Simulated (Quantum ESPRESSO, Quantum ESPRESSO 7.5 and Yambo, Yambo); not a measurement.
# AlAs (F-43m): G0W0 with Yambo, start to end

Aim: the G0W0 gap of AlAs (F-43m) on PBE with spin-orbit coupling, step by step.

Program: Quantum ESPRESSO 7.5 and Yambo 5.3.0. Level of theory: PBE and many-body steps on it, plane waves. Results are calculated unless marked as measured.

**The experiments to reproduce.**

- Gap 3.018 eV: lowest direct gap at Gamma; earlier measurement quoted from literature, technique not stated; 300 K; bulk crystal (pure AlAs, literature value used as model input) (quoted in “Simultaneous Measurement of Mid-Infrared Refractive Indices in Thin-Film Heterostructures: Methodology and Results for GaAs/AlGaAs”, 2023, arxiv:2301.08293).

**1. Set-up**

The structure is cubic, space group F-43m (No. 216). The conventional cell has a = 5.661 Å, b = 5.661 Å, c = 5.661 Å, α = 90.00°, β = 90.00°, γ = 90.00°. Nearest to Al lie 4 As at 2.45 Å. Nearest to As lie 4 Al at 2.45 Å. Farther neighbours are not listed.

The cell and positions come from the Crystallography Open Database and are kept as given unless a step says otherwise.

**2. Ground state**

This step: Quantum ESPRESSO 7.5; DFT, PBE with spin-orbit coupling, plane waves, norm-conserving pseudopotentials.

The ground-state density comes first.

Contents of pw.in:

```
&control
  calculation = 'scf'
  prefix = 'x'
  outdir = 'o'
  pseudo_dir = 'pseudo'
/
&system
  ibrav = 0
  nat = 2
  ntyp = 2
  ecutwfc = 76.0
  nbnd = 28
  force_symmorphic = .true.
  noncolin = .true.
  lspinorb = .true.
/
&electrons
  conv_thr = 1e-10
  electron_maxstep = 80
  mixing_beta = 0.5
/
ATOMIC_SPECIES
  Al 26.982 Al.upf
  As 74.922 As.upf
CELL_PARAMETERS angstrom
  0.0000000000 2.8304000000 2.8304000000
  2.8304000000 0.0000000000 2.8304000000
  2.8304000000 2.8304000000 -0.0000000000
ATOMIC_POSITIONS crystal
  Al 0.0000000000 0.0000000000 0.0000000000
  As 0.2500000000 0.2500000000 0.2500000000
K_POINTS automatic
  6 6 6 0 0 0
```

Launch:

```sh
OMP_NUM_THREADS=1 mpirun -n 8 pw.x -nk 8 -in pw.in > pw.out
```

What it wrote:

```text
Program PWSCF v.7.5 starts

     This program is part of the open-source Quantum ESPRESSO suite
     for quantum simulation of materials; please cite
         "P. Giannozzi et al., J. Phys.:Condens. Matter 21 395502 (2009);
         "P. Giannozzi et al., J. Phys.:Condens. Matter 29 465901 (2017);
         "P. Giannozzi et al., J. Chem. Phys. 152 154105 (2020);
     in publications or presentations arising from this work. More details at
     Message from routine setup:
     using ibrav=0 with symmetry is DISCOURAGED, use correct ibrav instead

     G-vector sticks info

     bravais-lattice index     =            0
     lattice parameter (alat)  =       7.5642  a.u.
     unit-cell volume          =     306.0343 (a.u.)^3
     number of atoms/cell      =            2
     number of atomic types    =            2
     number of electrons       =        18.00
     number of Kohn-Sham states=           28
     kinetic-energy cutoff     =      76.0000  Ry
     charge density cutoff     =     304.0000  Ry
     scf convergence threshold =      1.0E-10
     mixing beta               =       0.5000
     number of iterations used =            8  plain     mixing
     Exchange-correlation= PBE
                           (   1   4   3   4   0   0   0)
     Non magnetic calculation with spin-orbit

     celldm(1)=   7.564177  celldm(2)=   0.000000  celldm(3)=   0.000000
     celldm(4)=   0.000000  celldm(5)=   0.000000  celldm(6)=   0.000000

     crystal axes: (cart. coord. in units of alat)
               a(1) = (   0.000000   0.707107   0.707107 )
               a(2) = (   0.707107   0.000000   0.707107 )
               a(3) = (   0.707107   0.707107  -0.000000 )

     reciprocal axes: (cart. coord. in units 2 pi/alat)
               b(1) = ( -0.707107  0.707107  0.707107 )
               b(2) = (  0.707107 -0.707107  0.707107 )
               b(3) = (  0.707107  0.707107 -0.707107 )
     Pseudo is Norm-conserving + core correction, Zval =  3.0
     Generated using ONCVPSP code by D. R. Hamann
     Using radial grid of 1876 points, 10 beta functions with:
     Pseudo is Norm-conserving + core correction, Zval = 15.0
     Generated using ONCVPSP code by D. R. Hamann
     Using radial grid of 1358 points, 10 beta functions with:
     Al                3.00    26.98200     Al( 1.00)
     As               15.00    74.92200     As( 1.00)

     24 Sym. Ops. (no inversion) found

   Cartesian axes

     site n.     atom                  positions (alat units)
         1        Al     tau(   1) = (   0.0000000   0.0000000   0.0000000  )
         2        As     tau(   2) = (   0.3535534   0.3535534   0.3535534  )

     number of k points=    16
                       cart. coord. in units 2pi/alat
        k(    1) = (   0.0000000   0.0000000   0.0000000), wk =   0.0046296
        k(    2) = (   0.1178511   0.1178511  -0.1178511), wk =   0.0370370
        k(    3) = (   0.2357023   0.2357023  -0.2357023), wk =   0.0370370
        k(    4) = (  -0.3535534  -0.3535534   0.3535534), wk =   0.0185185
        k(    5) = (   0.2357023   0.0000000  -0.0000000), wk =   0.0277778
        k(    6) = (   0.3535534   0.1178511  -0.1178511), wk =   0.1111111
        k(    7) = (  -0.2357023  -0.4714045   0.4714045), wk =   0.1111111
        k(    8) = (  -0.1178511  -0.3535534   0.3535534), wk =   0.1111111
        k(    9) = (   0.0000000  -0.2357023   0.2357023), wk =   0.0555556
        k(   10) = (   0.4714045   0.0000000  -0.0000000), wk =   0.0277778
     [... 4 further rows ...]
        k(   15) = (  -0.1178511  -0.3535534   0.5892557), wk =   0.1111111
        k(   16) = (  -0.7071068   0.2357023   0.0000000), wk =   0.0555556

     Dense  grid:    27317 G-vectors     FFT dimensions: (  45,  45,  45)

     Initial potential from superposition of free atoms

     starting charge      17.9973, renormalised to      18.0000
     Starting wfcs are   26 randomized atomic wfcs +    2 random wfcs

     per-process dynamical memory:    46.6 Mb

     Self-consistent Calculation

     iteration #  1     ecut=    76.00 Ry     beta= 0.50

     Threshold (ethr) on eigenvalues was too large:
     Diagonalizing with lowered threshold

     total energy              =    -216.78130268 Ry
     estimated scf accuracy    <       0.06481412 Ry

     iteration #  2     ecut=    76.00 Ry     beta= 0.50

     total energy              =    -216.78721482 Ry
     estimated scf accuracy    <       0.00693680 Ry

     iteration #  3     ecut=    76.00 Ry     beta= 0.50

     total energy              =    -216.78742352 Ry
     estimated scf accuracy    <       0.00090138 Ry

     iteration #  4     ecut=    76.00 Ry     beta= 0.50

     total energy              =    -216.78747404 Ry
     estimated scf accuracy    <       0.00002028 Ry

     iteration #  5     ecut=    76.00 Ry     beta= 0.50

     total energy              =    -216.78747861 Ry
     estimated scf accuracy    <       0.00000074 Ry

     iteration #  6     ecut=    76.00 Ry     beta= 0.50

     total energy              =    -216.78747884 Ry
     estimated scf accuracy    <       0.00000005 Ry

     iteration #  7     ecut=    76.00 Ry     beta= 0.50

     total energy              =    -216.78747885 Ry
     estimated scf accuracy    <       0.00000002 Ry

     iteration #  8     ecut=    76.00 Ry     beta= 0.50

     total energy              =    -216.78747885 Ry
     estimated scf accuracy    <          8.2E-09 Ry

     iteration #  9     ecut=    76.00 Ry     beta= 0.50

     total energy              =    -216.78747885 Ry
     estimated scf accuracy    <          1.4E-09 Ry

     iteration # 10     ecut=    76.00 Ry     beta= 0.50

     total energy              =    -216.78747885 Ry
     estimated scf accuracy    <          4.8E-10 Ry

     iteration # 11     ecut=    76.00 Ry     beta= 0.50

     total energy              =    -216.78747885 Ry
     estimated scf accuracy    <          2.1E-10 Ry

     iteration # 12     ecut=    76.00 Ry     beta= 0.50

     End of self-consistent calculation

          k = 0.0000 0.0000 0.0000 (  3479 PWs)   bands (ev):

   -28.3584 -28.3584 -28.3584 -28.3584 -27.6358 -27.6358 -27.6289 -27.6289
   -27.6289 -27.6289  -5.3608  -5.3608   6.3074   6.3074   6.6064   6.6064
     6.6064   6.6064   8.5549   8.5549  10.7794  10.7794  10.8121  10.8121
    10.8121  10.8121  15.3989  15.5519

          k = 0.1179 0.1179-0.1179 (  3443 PWs)   bands (ev):

   -28.3581 -28.3580 -28.3580 -28.3580 -27.6354 -27.6354 -27.6287 -27.6287
   -27.6284 -27.6283  -5.0929  -5.0929   4.4054   4.4054   6.1538   6.1538
     6.3378   6.3379   9.3305   9.3305  11.2209  11.2209  11.2515  11.2554
    11.7066  11.7066  14.7619  14.7689

          k = 0.2357 0.2357-0.2357 (  3428 PWs)   bands (ev):

   -28.3580 -28.3579 -28.3576 -28.3576 -27.6350 -27.6350 -27.6287 -27.6287
   -27.6279 -27.6279  -4.4151  -4.4151   2.0153   2.0153   5.7555   5.7555
     5.9319   5.9321   8.8767   8.8767  11.3631  11.3631  11.3859  11.3889
    14.0090  14.0090  15.5734  15.5798

          k =-0.3536-0.3536 0.3536 (  3426 PWs)   bands (ev):

     [... further k-points ...]

     highest occupied, lowest unoccupied level (ev):     6.6064    7.9437

!    total energy              =    -216.78747885 Ry
     estimated scf accuracy    <          6.7E-12 Ry

     The total energy is the sum of the following terms:
     one-electron contribution =    -134.96175153 Ry
     hartree contribution      =      74.90349964 Ry
     xc contribution           =     -49.69050091 Ry
     ewald contribution        =    -107.03872604 Ry

     convergence has been achieved in  12 iterations

     XML data file, charge density, pseudopotentials, collected wavefunctions

=------------------------------------------------------------------------------=
   JOB DONE.
=------------------------------------------------------------------------------=
```

The job ended after 11 s (8 MPI ranks of Arm Neoverse V2, shared host; peak memory 0.78 GiB).

This step gave:

| Item | Value |
| --- | --- |
| total energy | -2949.5439 eV |
| gap | 1.337 eV |
| k of the valence top | 0, 0, 0 |
| k of the conduction bottom | 0, -0.5, -0.5 |
| least direct gap | 1.948 eV |

The gap is indirect, with the least direct gap 0.61 eV higher.

**3. Bands along the symmetry lines**

Levels along a band path, at the cheap level, show where the edges lie and whether the meshes to come will hold them.

Contents of pw.in:

```
&control
  calculation = 'bands'
  prefix = 'x'
  outdir = 'o'
  pseudo_dir = 'pseudo'
/
&system
  ibrav = 0
  nat = 2
  ntyp = 2
  ecutwfc = 76.0
  nbnd = 30
  force_symmorphic = .true.
  noncolin = .true.
  lspinorb = .true.
/
&electrons
  conv_thr = 1e-9
  electron_maxstep = 80
  diago_full_acc = .true.
  diago_thr_init = 5e-6
/
ATOMIC_SPECIES
  Al 26.982 Al.upf
  As 74.922 As.upf
CELL_PARAMETERS angstrom
  0.0000000000 2.8304000000 2.8304000000
  2.8304000000 0.0000000000 2.8304000000
  2.8304000000 2.8304000000 -0.0000000000
ATOMIC_POSITIONS crystal
  Al 0.0000000000 0.0000000000 0.0000000000
  As 0.2500000000 0.2500000000 0.2500000000
K_POINTS crystal
  50
  0.00000000 0.00000000 0.00000000 1
  -0.06250000 -0.06250000 0.00000000 1
  -0.12500000 -0.12500000 0.00000000 1
  -0.18750000 -0.18750000 0.00000000 1
  -0.25000000 -0.25000000 0.00000000 1
  -0.31250000 -0.31250000 0.00000000 1
  -0.37500000 -0.37500000 0.00000000 1
  -0.43750000 -0.43750000 0.00000000 1
  -0.50000000 -0.50000000 0.00000000 1
  -0.48437500 -0.48437500 0.03125000 1
  -0.46875000 -0.46875000 0.06250000 1
  -0.45312500 -0.45312500 0.09375000 1
  -0.43750000 -0.43750000 0.12500000 1
  -0.42187500 -0.42187500 0.15625000 1
  -0.40625000 -0.40625000 0.18750000 1
  -0.39062500 -0.39062500 0.21875000 1
  -0.37500000 -0.37500000 0.25000000 1
  -0.37500000 0.00000000 0.37500000 1
  -0.32812500 0.00000000 0.32812500 1
  -0.28125000 0.00000000 0.28125000 1
  -0.23437500 0.00000000 0.23437500 1
  -0.18750000 0.00000000 0.18750000 1
  -0.14062500 0.00000000 0.14062500 1
  -0.09375000 0.00000000 0.09375000 1
  -0.04687500 0.00000000 0.04687500 1
  0.00000000 0.00000000 0.00000000 1
  0.00000000 0.00000000 0.06250000 1
  0.00000000 0.00000000 0.12500000 1
  0.00000000 0.00000000 0.18750000 1
  0.00000000 0.00000000 0.25000000 1
  0.00000000 0.00000000 0.31250000 1
  0.00000000 0.00000000 0.37500000 1
  0.00000000 0.00000000 0.43750000 1
  -0.00000000 -0.00000000 0.50000000 1
  -0.06250000 -0.03125000 0.46875000 1
  -0.12500000 -0.06250000 0.43750000 1
  -0.18750000 -0.09375000 0.40625000 1
  -0.25000000 -0.12500000 0.37500000 1
  -0.31250000 -0.15625000 0.34375000 1
  -0.37500000 -0.18750000 0.31250000 1
  -0.43750000 -0.21875000 0.28125000 1
  -0.50000000 -0.25000000 0.25000000 1
  -0.50000000 -0.28125000 0.21875000 1
  -0.50000000 -0.31250000 0.18750000 1
  -0.50000000 -0.34375000 0.15625000 1
  -0.50000000 -0.37500000 0.12500000 1
  -0.50000000 -0.40625000 0.09375000 1
  -0.50000000 -0.43750000 0.06250000 1
  -0.50000000 -0.46875000 0.03125000 1
  -0.50000000 -0.50000000 0.00000000 1
```

What it wrote:

```text
[banner, memory and clock lines left out]
Program PWSCF v.7.5 starts

     Atomic positions and unit cell read from directory:
     o/x.save/

     Message from routine setup:
     using ibrav=0 with symmetry is DISCOURAGED, use correct ibrav instead

     G-vector sticks info

     bravais-lattice index     =            0
     lattice parameter (alat)  =       7.5642  a.u.
     unit-cell volume          =     306.0343 (a.u.)^3
     number of atoms/cell      =            2
     number of atomic types    =            2
     number of electrons       =        18.00
     number of Kohn-Sham states=           30
     kinetic-energy cutoff     =      76.0000  Ry
     charge density cutoff     =     304.0000  Ry
     Exchange-correlation= PBE
                           (   1   4   3   4   0   0   0)
     Non magnetic calculation with spin-orbit

     celldm(1)=   7.564177  celldm(2)=   0.000000  celldm(3)=   0.000000
     celldm(4)=   0.000000  celldm(5)=   0.000000  celldm(6)=   0.000000

     crystal axes: (cart. coord. in units of alat)
               a(1) = (   0.000000   0.707107   0.707107 )
               a(2) = (   0.707107   0.000000   0.707107 )
               a(3) = (   0.707107   0.707107  -0.000000 )

     reciprocal axes: (cart. coord. in units 2 pi/alat)
               b(1) = ( -0.707107  0.707107  0.707107 )
               b(2) = (  0.707107 -0.707107  0.707107 )
               b(3) = (  0.707107  0.707107 -0.707107 )
     Pseudo is Norm-conserving + core correction, Zval =  3.0
     Generated using ONCVPSP code by D. R. Hamann
     Using radial grid of 1876 points, 10 beta functions with:
     Pseudo is Norm-conserving + core correction, Zval = 15.0
     Generated using ONCVPSP code by D. R. Hamann
     Using radial grid of 1358 points, 10 beta functions with:
     Al                3.00    26.98200     Al( 1.00)
     As               15.00    74.92200     As( 1.00)

     24 Sym. Ops. (no inversion) found

   Cartesian axes

     site n.     atom                  positions (alat units)
         1        Al     tau(   1) = (   0.0000000   0.0000000   0.0000000  )
         2        As     tau(   2) = (   0.3535534   0.3535534   0.3535534  )

     number of k points=    50
                       cart. coord. in units 2pi/alat
        k(    1) = (   0.0000000   0.0000000   0.0000000), wk =   0.0200000
        k(    2) = (   0.0000000   0.0000000  -0.0883883), wk =   0.0200000
        k(    3) = (   0.0000000   0.0000000  -0.1767767), wk =   0.0200000
[...]
[... 38 further rows ...]
        k(   49) = (   0.0441942  -0.0000000  -0.7071068), wk =   0.0200000
        k(   50) = (   0.0000000   0.0000000  -0.7071068), wk =   0.0200000

     Dense  grid:    27317 G-vectors     FFT dimensions: (  45,  45,  45)

     The potential is recalculated from file :
     o/x.save/charge-density

     Starting wfcs are   26 randomized atomic wfcs +    4 random wfcs

     Band Structure Calculation

     End of band structure calculation

          k = 0.0000 0.0000 0.0000 (  3479 PWs)   bands (ev):

   -28.3584 -28.3584 -28.3584 -28.3584 -27.6358 -27.6358 -27.6289 -27.6289
   -27.6289 -27.6289  -5.3607  -5.3607   6.3074   6.3074   6.6064   6.6064
     6.6064   6.6064   8.5549   8.5549  10.7794  10.7794  10.8121  10.8121
    10.8121  10.8121  15.3989  15.5517  15.5519  15.5519

          k = 0.0000 0.0000-0.0884 (  3447 PWs)   bands (ev):

[...]
11.0335  11.0335  14.9275  14.9275  15.6212  15.6213

          k = 0.0000 0.0000-0.1768 (  3439 PWs)   bands (ev):

[...]
11.6242  11.6242  13.9058  13.9058  15.8286  15.8286

          k =-0.0000 0.0000-0.2652 (  3439 PWs)   bands (ev):

[...]
k = 0.0000 0.0000-0.3536 (  3479 PWs)   bands (ev):

[...]
k = 0.0000-0.0000-0.4419 (  3435 PWs)   bands (ev):

[...]
k =-0.0000 0.0000-0.5303 (  3423 PWs)   bands (ev):

[...]
k = 0.0000-0.0000-0.6187 (  3418 PWs)   bands (ev):

[...]
k = 0.5303-0.0000-0.5303 (  3430 PWs)   bands (ev):

[...]
k = 0.0000 0.0000 0.0000 (  3479 PWs)   bands (ev):

[...]
k = 0.1326 0.0000-0.7071 (  3402 PWs)   bands (ev):

[...]
k = 0.0884-0.0000-0.7071 (  3412 PWs)   bands (ev):

[...]
k = 0.0442-0.0000-0.7071 (  3398 PWs)   bands (ev):

[...]
16.8087  16.8293  17.9242  17.9421  19.0653  19.0740

          k = 0.0000 0.0000-0.7071 (  3378 PWs)   bands (ev):

[...]
-27.6276 -27.6276  -3.3946  -3.3946   1.0795   1.0795   4.2716   4.2716
     4.3968   4.3968   7.9437   7.9437   8.8085   8.8085  16.7585  16.7586
    16.8944  16.8944  18.2736  18.2737  19.1639  19.1798

     XML data file, pseudopotentials, collected wavefunctions
```

The job ended after 11 s (8 MPI ranks; peak memory 0.62 GiB; 86 s of CPU time).

Numbers from this step:

```yaml
gap: 1.337 eV
k_of_the_valence_top: 0, 0, 0
k_of_the_conduction_bottom: -0.5, -0.5, 0
least_direct_gap: 1.948 eV
```

The gap is 1.337 eV, as in the run before at this level.

The electronic bands at the labelled points (eV, zero at the top of the highest filled band):

```tsv
point	band 15	band 16	band 17	band 18	band 19	band 20	band 21	band 22
Γ	0.00	0.00	0.00	0.00	1.95	1.95	4.17	4.17
halfway	-1.51	-1.51	-1.37	-1.37	2.49	2.49	3.68	3.68
X	-2.33	-2.33	-2.21	-2.21	1.34	1.34	2.20	2.20
halfway	-2.85	-2.79	-2.17	-2.17	1.69	1.70	2.91	2.95
U	-3.56	-3.47	-1.90	-1.90	2.14	2.15	4.85	4.91
jump to K	-3.56	-3.47	-1.90	-1.90	2.14	2.15	4.85	4.91
halfway	-2.14	-2.06	-0.56	-0.55	3.59	3.63	4.85	4.89
Γ	0.00	0.00	0.00	0.00	1.95	1.95	4.17	4.17
halfway	-0.67	-0.67	-0.49	-0.49	2.52	2.52	4.80	4.80
L	-1.01	-1.01	-0.84	-0.84	2.04	2.04	4.58	4.58
halfway	-2.83	-2.75	-1.66	-1.62	3.54	3.60	4.15	4.15
W	-3.35	-3.22	-2.92	-2.91	4.23	4.23	5.49	5.60
halfway	-2.85	-2.76	-2.63	-2.62	2.40	2.40	3.29	3.33
X	-2.33	-2.33	-2.21	-2.21	1.34	1.34	2.20	2.20
```

[end of part 1 of 3]

[Paths, hosts, dates, memory and timing lines, banners, echoed tables and standing remarks are left out of the program output.]

[Logs are printed without paths, hosts, clocks, repeated set-up lines and the standing remarks that a program may print on its own settings, such as how far it seeks lower states.]

[Runs of the session that timed out or met a known fault of the program may be left out.]

[Hosts, paths, dates, database ids (printed as entryN), source tags and the programs' standing remarks are cut or masked in the printed files.]
